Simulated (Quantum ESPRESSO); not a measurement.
Records of electronic-structure calculations.

```
Ta (Im-3m): coupling and resistivity with EPW
1.0
    -1.65851    1.65851    1.65851
     1.65851   -1.65851    1.65851
     1.65851    1.65851   -1.65851
Ta
1
Direct
  0.00000 0.00000 0.00000
# method: DFT PBE, scalar-relativistic, plane waves, PseudoDojo 0.4.1 norm-conserving pseudopotentials
# program: Quantum ESPRESSO 7.5
# settings of one run: cutoff 789.1 eV, cold occupations, smearing width 0.2721 eV, n Wannier 9, projections Ta: s;p;d, frozen window top 2.5 eV over the Fermi level, coarse k mesh 8×8×8, 4×4×4 q-mesh, 12×12×12 k-mesh, fine q mesh 16×16×16, fine mesh 32×32×32, delta width 0 eV; 0 is adaptive, window 0.32 eV, temperatures (150, 200, 273, 300, 400, 500) K
# cost: 12 runs, 86 min in all on 8 MPI ranks of Arm Neoverse N1, shared host (the runs of this entry)
# notes: The last refinement of the mesh moved the resistivity by 9 %, so it is not converged, and no rank of the meshes against a measured value means much. Between 150 and 500 K the resistivity rises by a factor of 3.59, against 3.33 for a straight line through the origin. Spin–orbit coupling is left out, though Ta is heavy. The q mesh of ph.x (4×4×4), the k mesh and smearing of the ground state (12×12×12) and EPW’s coarse k mesh (8×8×8) were not varied. Only scattering by harmonic phonons counts; impurities, grain boundaries and thermal expansion are left out, and μ* is typed.
# Wannier functions, band error: 9 functions; 10 meV r.m.s.
# coupling constant λ, fine k 32×32×32, q 16×16×16, width 0.1 eV, window 0.41 eV: 1.11
# ħω_log: 10.9 meV
# Tc at μ* = 0.13, Allen–Dynes: 9.5 K
# resistivity at 300 K, 24×24×24: 14.7 μΩ cm
# resistivity at 300 K, 32×32×32: 16.1 μΩ cm
```

[The logs of pw.x and epw.x are selected lines.]

[Logs are printed without paths, hosts, clocks, repeated set-up lines and the standing remarks that a program may print on its own settings, such as how far it seeks lower states.]

[Hosts, paths, dates, database ids (printed as entryN), source tags and the programs' standing remarks are cut or masked in the printed files.]
